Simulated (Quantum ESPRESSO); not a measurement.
# Band extrema and thermoelectric coefficients of AlP, part 5 of 6

Wanted: the gap, valleys, effective masses and constant-relaxation-time transport of AlP.

Quantum ESPRESSO 7.5; DFT LDA, scalar-relativistic, plane waves, PseudoDojo norm-conserving pseudopotentials.

So far, gap on the ground-state mesh (eV): step 2 (a first look on a coarse mesh) 1.81; step 3 (relaxation) 1.83. The relaxed cell has a = 3.830, c = 6.290 Å (conventional setting).

## (7) Search between mesh points

An extremum need not lie on a mesh point. Small steps around each candidate give slope and curvature, and a Newton step moves towards the true extremum.

File bands.in:

```
&control
  verbosity = 'high'
   calculation = 'bands'
   prefix = 'x'
   outdir = './tmp'
   pseudo_dir = './pseudo'
/
&system
  nbnd = 18
   ibrav = 0
   nat = 4
   ntyp = 2
   ecutwfc = 48.0
   occupations = 'fixed'
/
&electrons
  diago_full_acc = .true.
  diago_thr_init = 1.0d-9
   conv_thr = 1.0d-12
   mixing_beta = 0.7
   electron_maxstep = 100
/
ATOMIC_SPECIES
 Al     26.9815  Al.upf
 P      30.9738  P.upf
CELL_PARAMETERS angstrom
     3.829680231    0.000000000    0.000000000
    -1.914840115    3.316600368    0.000000000
     0.000000000    0.000000000    6.289820807
ATOMIC_POSITIONS crystal
 Al     0.333333333   0.666666667   0.000130265
 Al     0.666666667   0.333333333   0.500130265
 P      0.333333333   0.666666667   0.374869735
 P      0.666666667   0.333333333   0.874869735
K_POINTS crystal
 19
   0.000000000 -0.500000000  0.400000000 1
   0.030443476 -0.515221738  0.400000000 1
   0.000000000 -0.473635176  0.400000000 1
   0.000000000 -0.500000000  0.450000000 1
   0.021526789 -0.492120649  0.400000000 1
   0.021526789 -0.529406140  0.400000000 1
   0.021526789 -0.510763394  0.435355339 1
   0.021526789 -0.510763394  0.364644661 1
   0.000000000 -0.481357254  0.435355339 1
   0.000000000 -0.481357254  0.364644661 1
  -0.030443476 -0.484778262  0.400000000 1
   0.000000000 -0.526364824  0.400000000 1
   0.000000000 -0.500000000  0.350000000 1
  -0.021526789 -0.507879352  0.400000000 1
  -0.021526789 -0.470593860  0.400000000 1
  -0.021526789 -0.489236606  0.364644661 1
  -0.021526789 -0.489236606  0.435355339 1
   0.000000000 -0.518642746  0.364644661 1
   0.000000000 -0.518642746  0.435355339 1
```

Started as:

```console
OMP_NUM_THREADS=1 mpirun -n 4 pw.x -nk 4 -in bands.in > bands.out
```

What it wrote:

```text
[banner, memory and clock lines left out]
Program PWSCF v.7.5

     Atomic positions and unit cell read from directory:
     ./tmp/x.save/

     Message from routine setup:
     using ibrav=0 with symmetry is DISCOURAGED, use correct ibrav instead

     G-vector sticks info

     bravais-lattice index     =            0
     lattice parameter (alat)  =       7.2370  a.u.
     unit-cell volume          =     539.1263 (a.u.)^3
     number of atoms/cell      =            4
     number of atomic types    =            2
     number of electrons       =        16.00
     number of Kohn-Sham states=           18
     kinetic-energy cutoff     =      48.0000  Ry
     charge density cutoff     =     192.0000  Ry
     Exchange-correlation= SLA  PW   NOGX NOGC
                           (   1   4   0   0   0   0   0)

     celldm(1)=   7.237047  celldm(2)=   0.000000  celldm(3)=   0.000000
     celldm(4)=   0.000000  celldm(5)=   0.000000  celldm(6)=   0.000000

     crystal axes: (cart. coord. in units of alat)
               a(1) = (   1.000000   0.000000   0.000000 )
               a(2) = (  -0.500000   0.866025   0.000000 )
               a(3) = (   0.000000   0.000000   1.642388 )

     reciprocal axes: (cart. coord. in units 2 pi/alat)
               b(1) = (  1.000000  0.577350 -0.000000 )
               b(2) = (  0.000000  1.154701  0.000000 )
               b(3) = (  0.000000 -0.000000  0.608870 )

     PseudoPot. # 1 for Al read from file:
     ./pseudo/Al.upf
     Pseudo is Norm-conserving + core correction, Zval =  3.0
     Using radial grid of 1854 points,  6 beta functions with:
                l(1) =   0
                l(2) =   0
                l(3) =   1
                l(4) =   1
                l(5) =   2
                l(6) =   2

     PseudoPot. # 2 for P  read from file:
     ./pseudo/P.upf
     Pseudo is Norm-conserving + core correction, Zval =  5.0
     Using radial grid of 1298 points,  6 beta functions with:
                l(1) =   0
                l(2) =   0
                l(3) =   1
                l(4) =   1
                l(5) =   2
                l(6) =   2

     atomic species   valence    mass     pseudopotential
     Al                3.00    26.98150     Al( 1.00)
     P                 5.00    30.97380     P ( 1.00)

     12 Sym. Ops. (no inversion) found ( 6 have fractional translation)

   Cartesian axes

     site n.     atom                  positions (alat units)
         1        Al     tau(   1) = (  -0.0000000   0.5773503   0.0002139  )
         2        Al     tau(   2) = (   0.5000000   0.2886751   0.8214079  )
         3        P      tau(   3) = (  -0.0000000   0.5773503   0.6156815  )
         4        P      tau(   4) = (   0.5000000   0.2886751   1.4368755  )

   Crystallographic axes

     site n.     atom                  positions (cryst. coord.)
         1        Al     tau(   1) = (  0.3333333  0.6666667  0.0001303  )
         2        Al     tau(   2) = (  0.6666667  0.3333333  0.5001303  )
         3        P      tau(   3) = (  0.3333333  0.6666667  0.3748697  )
         4        P      tau(   4) = (  0.6666667  0.3333333  0.8748697  )

     number of k points=    19
                       cart. coord. in units 2pi/alat
        k(    1) = (   0.0000000  -0.5773503   0.2435478), wk =   0.1052632
        k(    2) = (   0.0304435  -0.5773503   0.2435478), wk =   0.1052632
        k(    3) = (   0.0000000  -0.5469068   0.2435478), wk =   0.1052632
        k(    4) = (   0.0000000  -0.5773503   0.2739913), wk =   0.1052632
        k(    5) = (   0.0215268  -0.5558235   0.2435478), wk =   0.1052632
        k(    6) = (   0.0215268  -0.5988771   0.2435478), wk =   0.1052632
        [...]

                       cryst. coord.
        k(    1) = (   0.0000000  -0.5000000   0.4000000), wk =   0.1052632
        k(    2) = (   0.0304435  -0.5152217   0.4000000), wk =   0.1052632
        k(    3) = (   0.0000000  -0.4736352   0.4000000), wk =   0.1052632
        k(    4) = (   0.0000000  -0.5000000   0.4500000), wk =   0.1052632
        k(    5) = (   0.0215268  -0.4921206   0.4000000), wk =   0.1052632
        k(    6) = (   0.0215268  -0.5294061   0.4000000), wk =   0.1052632
        [...]

     Dense  grid:    24185 G-vectors     FFT dimensions: (  32,  32,  54)

     Dynamical RAM for                 wfc:       0.83 MB

     Dynamical RAM for     wfc (w. buffer):       0.83 MB

     Dynamical RAM for           str. fact:       0.74 MB

     Dynamical RAM for           local pot:       0.00 MB

     Dynamical RAM for          nlocal pot:       3.33 MB

     Dynamical RAM for                qrad:       2.23 MB

     Dynamical RAM for          rho,v,vnew:       2.37 MB

     Dynamical RAM for           G-vectors:       1.57 MB

     Dynamical RAM for          h,s,v(r/c):       0.06 MB

     Dynamical RAM for          <psi|beta>:       0.02 MB

     Dynamical RAM for                 psi:       1.66 MB

     Dynamical RAM for                hpsi:       1.66 MB

     Dynamical RAM for      wfcinit/wfcrot:       1.67 MB

     The potential is recalculated from file :
     ./tmp/x.save/charge-density

     Starting wfcs are   16 randomized atomic wfcs +    2 random wfcs

     Band Structure Calculation
     Davidson diagonalization with overlap

     Computing kpt #:     1  of     5 on this pool

     Computing kpt #:     2  of     5 on this pool

     Computing kpt #:     3  of     5 on this pool
     c_bands:  1 eigenvalues not converged

     Computing kpt #:     4  of     5 on this pool

     Computing kpt #:     5  of     5 on this pool

     ethr =  1.00E-09,  avg # of iterations = 65.9

     End of band structure calculation

          k = 0.0000-0.5774 0.2435 (  3022 PWs)   bands (ev):

    -4.6718  -4.4395  -0.5957  -0.3162   2.9584   3.2461   3.6515   3.6735
     7.0833   7.3844   8.5404   8.5527  11.3456  12.9247  13.0724  14.7602
    16.4468  16.5446

          k = 0.0304-0.5774 0.2435 (  3030 PWs)   bands (ev):

    -4.6673  -4.4366  -0.5902  -0.3122   2.9183   3.2461   3.5353   3.7445
     7.1188   7.4473   8.5460   8.5905  11.2610  12.8501  13.1579  14.8048
    16.2505  16.2804

          k = 0.0000-0.5469 0.2435 (  3025 PWs)   bands (ev):

    -4.6914  -4.4493  -0.5741  -0.2857   2.9427   3.2521   3.6573   3.6760
     7.0849   7.4066   8.4636   8.6640  11.3480  12.9213  13.0751  14.7500
    16.1674  16.5160

          k = 0.0000-0.5774 0.2740 (  3030 PWs)   bands (ev):

    -4.6140  -4.4961  -0.5571  -0.4156   3.1994   3.3387   3.5433   3.5757
     7.1735   7.3920   8.3315   8.3911  11.7078  12.5007  13.5017  14.3667
    16.5633  16.6001

     [... levels at further points cut ...]
          k = 0.0000-0.5989 0.2651 (  3027 PWs)   bands (ev):

    -4.6403  -4.4851  -0.5589  -0.3736   3.1241   3.3138   3.5776   3.6110
     7.1422   7.4081   8.3555   8.4740  11.6000  12.6223  13.3757  14.4850
    16.3671  16.5807

     XML data file, pseudopotentials, collected wavefunctions
```

Wall time 4.6 s (4 MPI ranks of Arm Neoverse V1, shared host); peak memory 0.08 GiB; 18 s of CPU time.

## (8) Locating the extrema

File bands.in:

```
&control
  verbosity = 'high'
   calculation = 'bands'
   prefix = 'x'
   outdir = './tmp'
   pseudo_dir = './pseudo'
/
&system
  nbnd = 18
   ibrav = 0
   nat = 4
   ntyp = 2
   ecutwfc = 48.0
   occupations = 'fixed'
/
&electrons
  diago_full_acc = .true.
  diago_thr_init = 1.0d-9
   conv_thr = 1.0d-12
   mixing_beta = 0.7
   electron_maxstep = 100
/
ATOMIC_SPECIES
 Al     26.9815  Al.upf
 P      30.9738  P.upf
CELL_PARAMETERS angstrom
     3.829680231    0.000000000    0.000000000
    -1.914840115    3.316600368    0.000000000
     0.000000000    0.000000000    6.289820807
ATOMIC_POSITIONS crystal
 Al     0.333333333   0.666666667   0.000130265
 Al     0.666666667   0.333333333   0.500130265
 P      0.333333333   0.666666667   0.374869735
 P      0.666666667   0.333333333   0.874869735
K_POINTS crystal
 19
   0.000000000 -0.500000000  0.368492881 1
   0.010147825 -0.505073913  0.368492881 1
   0.000000000 -0.491211725  0.368492881 1
   0.000000000 -0.500000000  0.385159548 1
   0.007175596 -0.497373550  0.368492881 1
   0.007175596 -0.509802047  0.368492881 1
   0.007175596 -0.503587798  0.380277994 1
   0.007175596 -0.503587798  0.356707768 1
   0.000000000 -0.493785751  0.380277994 1
   0.000000000 -0.493785751  0.356707768 1
  -0.010147825 -0.494926087  0.368492881 1
   0.000000000 -0.508788275  0.368492881 1
   0.000000000 -0.500000000  0.351826215 1
  -0.007175596 -0.502626451  0.368492881 1
  -0.007175596 -0.490197953  0.368492881 1
  -0.007175596 -0.496412202  0.356707768 1
  -0.007175596 -0.496412202  0.380277994 1
   0.000000000 -0.506214249  0.356707768 1
   0.000000000 -0.506214249  0.380277994 1
```

What it wrote:

```text
[banner, memory and clock lines left out]
Program PWSCF v.7.5

     Atomic positions and unit cell read from directory:
     ./tmp/x.save/

     Message from routine setup:
     using ibrav=0 with symmetry is DISCOURAGED, use correct ibrav instead

     G-vector sticks info

     bravais-lattice index     =            0
     lattice parameter (alat)  =       7.2370  a.u.
     unit-cell volume          =     539.1263 (a.u.)^3
     number of atoms/cell      =            4
     number of atomic types    =            2
     number of electrons       =        16.00
[...]
-4.7063  -4.4054  -0.6080  -0.2449   2.7959   3.1902   3.6736   3.7366
[...]
16.3110  16.4599

          k = 0.0000-0.5672 0.2244 (  3030 PWs)   bands (ev):

[...]
16.2867  16.5263

          k = 0.0000-0.5774 0.2345 (  3026 PWs)   bands (ev):

[...]
16.3971  16.5231

     [... levels at further points cut ...]
          k = 0.0000-0.5845 0.2315 (  3026 PWs)   bands (ev):

    -4.6950  -4.4186  -0.6037  -0.2708   2.8579   3.2121   3.6911   3.6949
     7.0689   7.3622   8.6127   8.6763  11.2102  12.9076  13.0957  14.8929
    16.3514  16.5328

     XML data file, pseudopotentials, collected wavefunctions
```

It took 4.1 s on 4 MPI ranks; peak memory 0.08 GiB; 16 s of CPU time.

[end of part 5 of 6]

[Launcher and loader lines and one remark on files are left out of these logs.]

[Logs are printed without paths, hosts, clocks, repeated set-up lines and the standing remarks that a program may print on its own settings, such as how far it seeks lower states.]

[Hosts, paths, dates, database ids (printed as entryN), source tags and the programs' standing remarks are cut or masked in the printed files.]
